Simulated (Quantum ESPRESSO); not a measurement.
# ZnSe (Stilleite): phonons by level of theory

Wanted: the same phonon run on ZnSe (Stilleite) at several levels.

Main program and level: Quantum ESPRESSO 7.5; DFT LDA, scalar-relativistic, plane waves, GBRV ultrasoft pseudopotentials.

Experimental background.

For ZnSe, zincblende (pure ZnSe, earlier work), “Phonon-based partition of (ZnSe-like) semiconductor mixed crystals on approach to their pressure-induced structural transition” (2020, arxiv:2008.07187) quotes earlier work: Raman mode (TO) about 207 cm⁻¹ [Literature Raman frequency quoted as a normalising parameter in the cross-section model].

This is a report of a sequence of runs, with most program output left out.

## (1) The starting structure

Symmetry: F-43m, No. 216, cubic system. The conventional cell has a = 5.668 Å, b = 5.668 Å, c = 5.668 Å, α = 90.00°, β = 90.00°, γ = 90.00°. Nearest to Zn lie 4 Se at 2.45 Å. Nearest to Se lie 4 Zn at 2.45 Å. Farther neighbours and most contacts between anions are not listed.

## (2) A first look

Before anything dear is run, a loose run with smearing shows whether this is a metal and how far the cell is from rest.

Contents of probe.in:

```
 &control
    calculation='scf',
    prefix='x',
    outdir='./tmp',
    pseudo_dir='./pseudo',
    tprnfor=.true.,
    tstress=.true.,
    verbosity='high',
 /
 &system
    ibrav=0,
    nat=2,
    ntyp=2,
    ecutwfc=45.0,
    ecutrho=270.0,
    occupations='smearing',
    smearing='gaussian',
    degauss=0.01,
 /
 &electrons
    conv_thr=1.0d-07,
    mixing_beta=0.7,
    electron_maxstep=100,
 /
ATOMIC_SPECIES
 Zn     65.3800  Zn.upf
 Se     78.9710  Se.upf
CELL_PARAMETERS angstrom
     0.000000000    2.833800000    2.833800000
     2.833800000    0.000000000    2.833800000
     2.833800000    2.833800000    0.000000000
ATOMIC_POSITIONS crystal
 Zn     0.000000000   0.000000000   0.000000000
 Se     0.250000000   0.250000000   0.250000000
K_POINTS automatic
 6 6 6 0 0 0
```

Command:

```bash
OMP_NUM_THREADS=1 mpirun -n 4 pw.x -nk 4 -in probe.in > probe.out
```

Wall time 8.9 s (4 MPI ranks of Intel Xeon at 2.70GHz, shared host); 34 s of CPU time.

Numbers from this step:

```yaml
volume_per_atom: 22.76 Å³
pressure: -3.390 GPa
gap_on_the_k_mesh: 1.021 eV
```

A gap of 1.0 eV opens on this mesh, so the crystal is taken as an insulator; the start stands at -3.4 GPa.

## (3) Relaxation

The relaxation runs at a cutoff a fifth above that of the response, since stress converges more slowly with the basis than frequencies do. Forces and stress are brought to rest with tight thresholds.

Contents of relax.in:

```
 &control
    calculation='vc-relax',
    prefix='x',
    outdir='./tmp',
    pseudo_dir='./pseudo',
    tprnfor=.true.,
    tstress=.true.,
    forc_conv_thr=2.0d-05,
    etot_conv_thr=1.0d-07,
    nstep=40,
 /
 &system
    ibrav=0,
    nat=2,
    ntyp=2,
    ecutwfc=54,
    ecutrho=324.0,
    occupations='fixed',
    nbnd=15,
 /
 &electrons
    conv_thr=1.0d-11,
    mixing_beta=0.7,
    electron_maxstep=100,
 /
 &ions
 /
 &cell
    press_conv_thr=0.2,
 /
ATOMIC_SPECIES
 Zn     65.3800  Zn.upf
 Se     78.9710  Se.upf
CELL_PARAMETERS angstrom
     0.000000000    2.833800000    2.833800000
     2.833800000    0.000000000    2.833800000
     2.833800000    2.833800000    0.000000000
ATOMIC_POSITIONS crystal
 Zn     0.000000000   0.000000000   0.000000000
 Se     0.250000000   0.250000000   0.250000000
K_POINTS automatic
 8 8 8 0 0 0
```

Command:

```bash
OMP_NUM_THREADS=1 mpirun -n 4 pw.x -nk 4 -in relax.in > relax.out
```

The job ended after 62 s (4 MPI ranks; 4.1 min of CPU time).

Step by step:

```
step  energy less that of the first step (eV)  largest force (eV/Å)  pressure (GPa)  volume (Å³)
   1                                   0.0000                0.0000           -3.37        45.51
   2                                  -0.0138                0.0000           -2.33        44.74
   3                                  -0.0245                0.0000           -0.61        43.59
   4                                  -0.0252                0.0000            0.04        43.19
   5                                  -0.0252                0.0000            0.00        43.21
   6                                  -0.0252                0.0000            0.00        43.21
   7                                  -0.0240                0.0000           -0.06        43.21
```

```
conventional cell, symmetrised  before  after  change
                         a (Å)   5.668  5.570  -1.7 %
                         b (Å)   5.668  5.570  -1.7 %
                         c (Å)   5.668  5.570  -1.7 %
              volume (Å³/atom)   22.76  21.61  -5.1 %
```

Final coordinates:

```xyz
2
Lattice="0.0000 2.7852 2.7852 2.7852 0.0000 2.7852 2.7852 2.7852 0.0000" Properties=species:S:1:pos:R:3 pbc="T T T"
Zn    0.0000    0.0000    0.0000
Se    1.3926    1.3926    1.3926
```

The last row of the table of steps is pw.x's closing run on a basis chosen anew for the final cell, so its energy can jump.

This step gave:

| Quantity | Value |
| --- | --- |
| volume per atom | 21.61 Å³ |
| pressure | -0.061 GPa |
| gap on the k-mesh | 1.235 eV |

The volume changes by -5.1 % from the cell with which this run began.

## (4) Ground state

The response is built on this ground state, so it is converged far tighter than an energy would need. With a gap, occupations are fixed, which also allows the response to an electric field.

Contents of scf.in:

```
 &control
    calculation='scf',
    prefix='x',
    outdir='./tmp',
    pseudo_dir='./pseudo',
    tprnfor=.true.,
    tstress=.true.,
 /
 &system
    ibrav=0,
    nat=2,
    ntyp=2,
    ecutwfc=45.0,
    ecutrho=270.0,
    occupations='fixed',
    nbnd=15,
 /
 &electrons
    conv_thr=1.0d-12,
    mixing_beta=0.7,
    electron_maxstep=100,
 /
ATOMIC_SPECIES
 Zn     65.3800  Zn.upf
 Se     78.9710  Se.upf
CELL_PARAMETERS angstrom
     0.000000000    2.785221747    2.785221747
     2.785221747    0.000000000    2.785221747
     2.785221747    2.785221747    0.000000000
ATOMIC_POSITIONS crystal
 Zn     0.000000000   0.000000000   0.000000000
 Se     0.250000000   0.250000000   0.250000000
K_POINTS automatic
 8 8 8 0 0 0
```

Command:

```bash
OMP_NUM_THREADS=1 mpirun -n 4 pw.x -nk 4 -in scf.in > scf.out
```

It took 9.6 s on 4 MPI ranks.

This step gave:

| Property | Result |
| --- | --- |
| pressure | -0.2320 GPa |

The cell stands at -0.23 GPa, close enough for stiff modes, while soft ones can move.

## (5) Zone-centre response

At q = 0 one unit cell holds all displacements; symmetry groups them into irreducible representations that are solved one by one. The response to a field gives ε∞ and the Born charges, which polar modes need.

Contents of ph.in:

```
phonons
 &inputph
    prefix='x',
    outdir='./tmp',
    fildyn='g.dyn',
    tr2_ph=1.0d-18,
    epsil=.true.,
 /
0.000000000000 0.000000000000 0.000000000000
```

Command:

```bash
OMP_NUM_THREADS=1 mpirun -n 4 ph.x -nk 4 -in ph.in > ph.out
```

Elapsed: 2.5 min, on 4 MPI ranks; 10 min of CPU time.

Numbers from this step:

```yaml
miss_of_the_charge_sum_rule: 0.05561 e
largest_acoustic_frequency_at_the_zone_centre_before_the_sum_rule: -8.51 cm⁻¹
highest_optical_zone_centre_mode_no_lo_to_term: 218.2 cm⁻¹
lowest_optical_zone_centre_mode: 218.2 cm⁻¹
mean_high_frequency_dielectric_constant: 8.402
largest_born_charge_in_size_third_of_the_trace: 2.039 e
```

Born charge (rows field, columns displacement), before the sum rule (e), principal values of the symmetric part by kind of site:

```
atom  atoms with these values    low  middle   high   mean
 Zn1                        1   1.98    1.98   1.98   1.98
 Se2                        1  -2.04   -2.04  -2.04  -2.04
```

In full for Zn1:

```
1.98 0.00 0.00
0.00 1.98 0.00
0.00 0.00 1.98
```

High-frequency dielectric tensor:

```
8.40 0.00 0.00
0.00 8.40 0.00
0.00 0.00 8.40
```

The acoustic modes at Γ come out as far as 8.5 cm⁻¹ from zero, where they should vanish, a small numerical error; the Born charges miss their sum rule by 0.056 e, too much: mesh or cutoff is short for the field response.

## (6) Zone-centre analysis

A rigid shift of the crystal must cost nothing, but grids and finite bases break this; the acoustic sum rule is imposed before the matrix is diagonalised again. With Born charges the intensities follow, and the static dielectric tensor.

Contents of dynmat.in:

```
 &input
    fildyn='g.dyn',
    asr='simple',
    fileig='dynmat.eig',
    lperm=.true.,
 /
```

Command:

```bash
dynmat.x -in dynmat.in > dynmat.out
```

Run time: 0.74 s. Hardware: 1 thread.

Read from the output:

- highest optical zone-centre mode (no LO-TO term): 218.3 cm⁻¹
- lowest optical zone-centre mode: 218.3 cm⁻¹
- mean static dielectric constant: 11.10

Unit eigenvectors of the mass-weighted matrix after the sum rule; no LO-TO term. Modes at Γ, with each element's share of the kinetic energy:

```
mode  frequency (cm⁻¹)  symmetry  Zn %  Se %
   1               0.0  acoustic    45    55
   2               0.0  acoustic    45    55
   3               0.0  acoustic    45    55
   4             218.3        T2    55    45
   5             218.3        T2    55    45
   6             218.3        T2    55    45
```

Displacements in mode 6 (218.3 cm⁻¹), the largest set to 1:
```
Zn1  0.00  1.00  0.00
Se2  0.00 -0.83  0.00
```

Degenerate modes summed, no LO-TO term. Lines of the infrared spectrum (strongest = 100):

```
position (cm⁻¹)  lines merged  label  IR intensity, relative
            218             3     T2                     100
```

Static dielectric tensor (ions relaxed, fixed cell):

```
11.10  0.00  0.00
 0.00 11.10  0.00
 0.00  0.00 11.10
```

The rule moves no optical mode by more than 0.2 cm⁻¹.

## (7) The LO-TO splitting (1 0 0)

A longitudinal polar mode sets up a macroscopic field that stiffens it; the term hangs on the direction from which q goes to zero.

Contents of dynmat.in:

```
 &input
    fildyn='g.dyn',
    asr='simple',
    fileig='dynmat.eig',
    q(1)=1.0,
    q(2)=0.0,
    q(3)=0.0,
 /
```

Command:

```bash
dynmat.x -in dynmat.in > dynmat.out
```

Wall time 0.7 s (1 thread).

This step gave:

- highest mode moved by the LO-TO term: 251.0 cm⁻¹

Zone-centre frequencies as printed; negative means imaginary. Modes:

```
mode  frequency (cm⁻¹)
   1                 0
   2                 0
   3                 0
   4             218.3
   5             218.3
   6               251
```

The field moves one mode, from 218 to 251 cm⁻¹; the others stay.

## (8) Relaxing the cell and atoms, PBE, GBRV ultrasoft

Each level has its own equilibrium cell, and frequencies belong to that cell.

The potential files change with the level, under the same file names as before.

This step: DFT PBE, scalar-relativistic, plane waves, GBRV ultrasoft pseudopotentials (Quantum ESPRESSO 7.5).

relax.in: that of step 3 with these lines changed.

```diff
@@ -34,5 +34,5 @@
 CELL_PARAMETERS angstrom
-     0.000000000    2.833800000    2.833800000
-     2.833800000    0.000000000    2.833800000
-     2.833800000    2.833800000    0.000000000
+     0.000000000    2.785221747    2.785221747
+     2.785221747    0.000000000    2.785221747
+     2.785221747    2.785221747    0.000000000
 ATOMIC_POSITIONS crystal
```

Command:

```bash
OMP_NUM_THREADS=1 mpirun -n 4 pw.x -nk 4 -in relax.in > relax.out
```

The job ended after 60 s (4 MPI ranks).

Relaxation path:

```
step  energy less that of the first step (eV)  largest force (eV/Å)  pressure (GPa)  volume (Å³)
   1                                   0.0000                0.0000            5.96        43.21
   2                                  -0.0392                0.0000            3.57        44.54
   3                                  -0.0615                0.0000            1.29        46.03
   4                                  -0.0653                0.0000            0.11        46.91
   5                                  -0.0653                0.0000            0.00        47.00
   6                                  -0.0653                0.0000            0.00        47.00
   7                                  -0.0695                0.0000            0.12        47.00
```

```
conventional cell, symmetrised  before  after  change
                         a (Å)   5.570  5.729  +2.8 %
                         b (Å)   5.570  5.729  +2.8 %
                         c (Å)   5.570  5.729  +2.8 %
              volume (Å³/atom)   21.61  23.50  +8.8 %
```

Final coordinates:

```cif
data_structure
_symmetry_space_group_name_H-M 'P 1'
_symmetry_Int_Tables_number 1
_cell_length_a 4.0507
_cell_length_b 4.0507
_cell_length_c 4.0507
_cell_angle_alpha 60.000
_cell_angle_beta 60.000
_cell_angle_gamma 60.000
_cell_volume 47.00
loop_
_atom_site_label
_atom_site_type_symbol
_atom_site_fract_x
_atom_site_fract_y
_atom_site_fract_z
_atom_site_occupancy
Zn1 Zn 0.00000 0.00000 0.00000 1
Se2 Se 0.25000 0.25000 0.25000 1
```

This step gave:

| Property | Result |
| --- | --- |
| volume per atom | 23.50 Å³ |
| pressure | 0.12 GPa |
| gap on the k-mesh | 1.156 eV |

The volume changes by +8.8 % from the cell with which this run began.

## (9) Relaxation, PBE, GBRV ultrasoft

relax.in: that of step 8 with these lines changed.

```diff
@@ -34,5 +34,5 @@
 CELL_PARAMETERS angstrom
-     0.000000000    2.785221747    2.785221747
-     2.785221747    0.000000000    2.785221747
-     2.785221747    2.785221747    0.000000000
+     0.000000000    2.864295553    2.864295553
+     2.864295553    0.000000000    2.864295553
+     2.864295553    2.864295553    0.000000000
 ATOMIC_POSITIONS crystal
```

Elapsed: 34 s, on 4 MPI ranks.

Little changed from the start: no atom moved by 0.005 Å and no cell edge by 0.1 %.

This step gave:

| Item | Value |
| --- | --- |
| volume per atom | 23.55 Å³ |
| pressure | 0.004 GPa |
| gap on the k-mesh | 1.148 eV |

The volume changes by +0.2 % from the cell with which this run began.

## (10) Ground state, PBE, GBRV ultrasoft

scf.in: that of step 4 with these lines changed.

```diff
@@ -26,5 +26,5 @@
 CELL_PARAMETERS angstrom
-     0.000000000    2.785221747    2.785221747
-     2.785221747    0.000000000    2.785221747
-     2.785221747    2.785221747    0.000000000
+     0.000000000    2.866222056    2.866222056
+     2.866222056    0.000000000    2.866222056
+     2.866222056    2.866222056    0.000000000
 ATOMIC_POSITIONS crystal
```

Command:

```bash
OMP_NUM_THREADS=1 mpirun -n 4 pw.x -nk 4 -in scf.in > scf.out
```

The job ended after 8.7 s (4 MPI ranks; 34 s of CPU time).

Numbers from this step:

- pressure: -0.148 GPa

## (11) Linear response at Γ, PBE, GBRV ultrasoft

It starts from a fresh copy of the ground state of step 10.

ph.in is that of step 5.

Command:

```bash
OMP_NUM_THREADS=1 mpirun -n 4 ph.x -nk 4 -in ph.in > ph.out
```

Elapsed: 3 min, on 4 MPI ranks; 12 min of CPU time.

Read from the output:

```
miss of the charge sum rule                                       : 0.04658 e
largest acoustic frequency at the zone centre before the sum rule : 2.44 cm⁻¹
highest optical zone-centre mode (no LO-TO term)                  : 195.3 cm⁻¹
lowest optical zone-centre mode                                   : 195.3 cm⁻¹
mean high-frequency dielectric constant                           : 8.249
largest Born charge in size (third of the trace)                  : 2.163 e
```

Born charge (rows field, columns displacement), before the sum rule (e), principal values of the symmetric part by kind of site:

```
atom  atoms with these values    low  middle   high   mean
 Zn1                        1   2.12    2.12   2.12   2.12
 Se2                        1  -2.16   -2.16  -2.16  -2.16
```

In full for Zn1:

```
2.12 0.00 0.00
0.00 2.12 0.00
0.00 0.00 2.12
```

The acoustic modes at Γ come out as far as 2.4 cm⁻¹ from zero, where they should vanish, a small numerical error; the Born charges miss their sum rule by 0.047 e, which is fair.

## (12) Zone-centre analysis, PBE, GBRV ultrasoft

Contents of dynmat.in:

```
 &input
    fildyn='g.dyn',
    asr='simple',
    fileig='dynmat.eig',
    lperm=.true.,
 /
```

Command:

```bash
dynmat.x -in dynmat.in > dynmat.out
```

The job ended after 0.7 s (1 thread).

Read from the output:

```
highest optical zone-centre mode (no LO-TO term) : 195.2 cm⁻¹
lowest optical zone-centre mode                  : 195.2 cm⁻¹
mean static dielectric constant                  : 11.76
```

Unit eigenvectors of the mass-weighted matrix after the sum rule; no LO-TO term. Modes at Γ, with each element's share of the kinetic energy:

```
mode  frequency (cm⁻¹)  symmetry  Zn %  Se %
   1               0.0  acoustic    45    55
   2               0.0  acoustic    45    55
   3               0.0  acoustic    45    55
   4             195.2        T2    55    45
   5             195.2        T2    55    45
   6             195.2        T2    55    45
```

With PBE and GBRV ultrasoft the highest optical mode lies at 195 cm⁻¹, -10.6 % from the first level, in a cell 9.0 % larger.

## (13) A frozen mode, PBE, GBRV ultrasoft

The atoms are moved along one mode, by 0.015 Å at most in any Cartesian component, and the restoring forces give its frequency without the response code: a check of the response kernel of this functional.

frozen.in, as its differences from scf.in of step 10:

```diff
@@ -6,3 +6,2 @@
     tprnfor=.true.,
-    tstress=.true.,
  /
@@ -18,3 +17,3 @@
  &electrons
-    conv_thr=1.0d-12,
+    conv_thr=1.0d-11,
     mixing_beta=0.7,
@@ -30,4 +29,4 @@
 ATOMIC_POSITIONS crystal
- Zn     0.000000000   0.000000000   0.000000000
- Se     0.250000000   0.250000000   0.250000000
+ Zn    -0.002616685   0.002616685   0.002616685
+ Se     0.252166498   0.247833502   0.247833502
 K_POINTS automatic
```

Command:

```bash
OMP_NUM_THREADS=1 mpirun -n 4 pw.x -nk 4 -in frozen.in > frozen.out
```

Wall time 27 s (4 MPI ranks); 1.8 min of CPU time.

Numbers from this step:

```yaml
gap_on_the_k_mesh: 1.118 eV
frequency_from_the_forces: 195.2 cm⁻¹
frequency_from_linear_response: 195.2 cm⁻¹
```

The forces give 195.2 cm⁻¹ against 195.2 cm⁻¹ from linear response after the sum rule.

## (14) Modes along a direction of q (0 0 1)

Contents of dynmat.in:

```
 &input
    fildyn='g.dyn',
    asr='simple',
    fileig='dynmat.eig',
    q(1)=0.0,
    q(2)=0.0,
    q(3)=1.0,
 /
```

Command:

```bash
dynmat.x -in dynmat.in > dynmat.out
```

Elapsed: 0.74 s, on 1 thread.

Numbers from this step:

```yaml
highest_mode_moved_by_the_lo_to_term: 233.1 cm⁻¹
```

Zone-centre frequencies as printed; negative means imaginary. Modes:

```
mode  frequency (cm⁻¹)
   1                 0
   2                 0
   3                 0
   4             195.2
   5             195.2
   6             233.1
```

The field moves one mode, from 195 to 233 cm⁻¹; the others stay.

## (15) Relaxation, PBEsol, GBRV ultrasoft

The potential files change with the level, under the same file names as before.

This step: DFT PBEsol, scalar-relativistic, plane waves, GBRV ultrasoft pseudopotentials (Quantum ESPRESSO 7.5).

relax.in: that of step 9 with these lines changed.

```diff
@@ -34,5 +34,5 @@
 CELL_PARAMETERS angstrom
-     0.000000000    2.864295553    2.864295553
-     2.864295553    0.000000000    2.864295553
-     2.864295553    2.864295553    0.000000000
+     0.000000000    2.785221747    2.785221747
+     2.785221747    0.000000000    2.785221747
+     2.785221747    2.785221747    0.000000000
 ATOMIC_POSITIONS crystal
```

Command:

```bash
OMP_NUM_THREADS=1 mpirun -n 4 pw.x -nk 4 -in relax.in > relax.out
```

The job ended after 45 s (4 MPI ranks).

The steps of the relaxation:

```
step  energy less that of the first step (eV)  largest force (eV/Å)  pressure (GPa)  volume (Å³)
   1                                   0.0000                0.0000            2.39        43.21
   2                                  -0.0064                0.0000            1.48        43.74
   3                                  -0.0100                0.0000            0.52        44.33
   4                                  -0.0105                0.0000            0.02        44.65
   5                                  -0.0105                0.0000            0.00        44.67
   6                                  -0.0119                0.0000            0.05        44.67
```

```
conventional cell, symmetrised  before  after  change
                         a (Å)   5.570  5.632  +1.1 %
                         b (Å)   5.570  5.632  +1.1 %
                         c (Å)   5.570  5.632  +1.1 %
              volume (Å³/atom)   21.61  22.33  +3.4 %
```

Final coordinates:

```
Zn Se
1.0
     0.00000    2.81612    2.81612
     2.81612    0.00000    2.81612
     2.81612    2.81612    0.00000
Zn Se
1 1
Direct
  0.00000 0.00000 0.00000
  0.25000 0.25000 0.25000
```

Read from the output:

```
volume per atom   : 22.33 Å³
pressure          : 0.04900 GPa
gap on the k-mesh : 1.237 eV
```

The volume changes by +3.4 % from the cell with which this run began.

## (16) Ground state, PBEsol, GBRV ultrasoft

scf.in: that of step 10 with these lines changed.

```diff
@@ -26,5 +26,5 @@
 CELL_PARAMETERS angstrom
-     0.000000000    2.866222056    2.866222056
-     2.866222056    0.000000000    2.866222056
-     2.866222056    2.866222056    0.000000000
+     0.000000000    2.816115310    2.816115310
+     2.816115310    0.000000000    2.816115310
+     2.816115310    2.816115310    0.000000000
 ATOMIC_POSITIONS crystal
```

Command:

```bash
OMP_NUM_THREADS=1 mpirun -n 4 pw.x -nk 4 -in scf.in > scf.out
```

Elapsed: 9.1 s, on 4 MPI ranks.

Numbers from this step:

```yaml
pressure: -0.1170 GPa
gap_on_the_k_mesh: 1.236 eV
```

[end of part 1 of 2]

[Host names and launcher messages were left out of these logs when they were recorded.]

[Logs are printed without paths, hosts, clocks, repeated set-up lines and the standing remarks that a program may print on its own settings, such as how far it seeks lower states.]

[Hosts, paths, dates, database ids (printed as entryN), source tags and the programs' standing remarks are cut or masked in the printed files.]
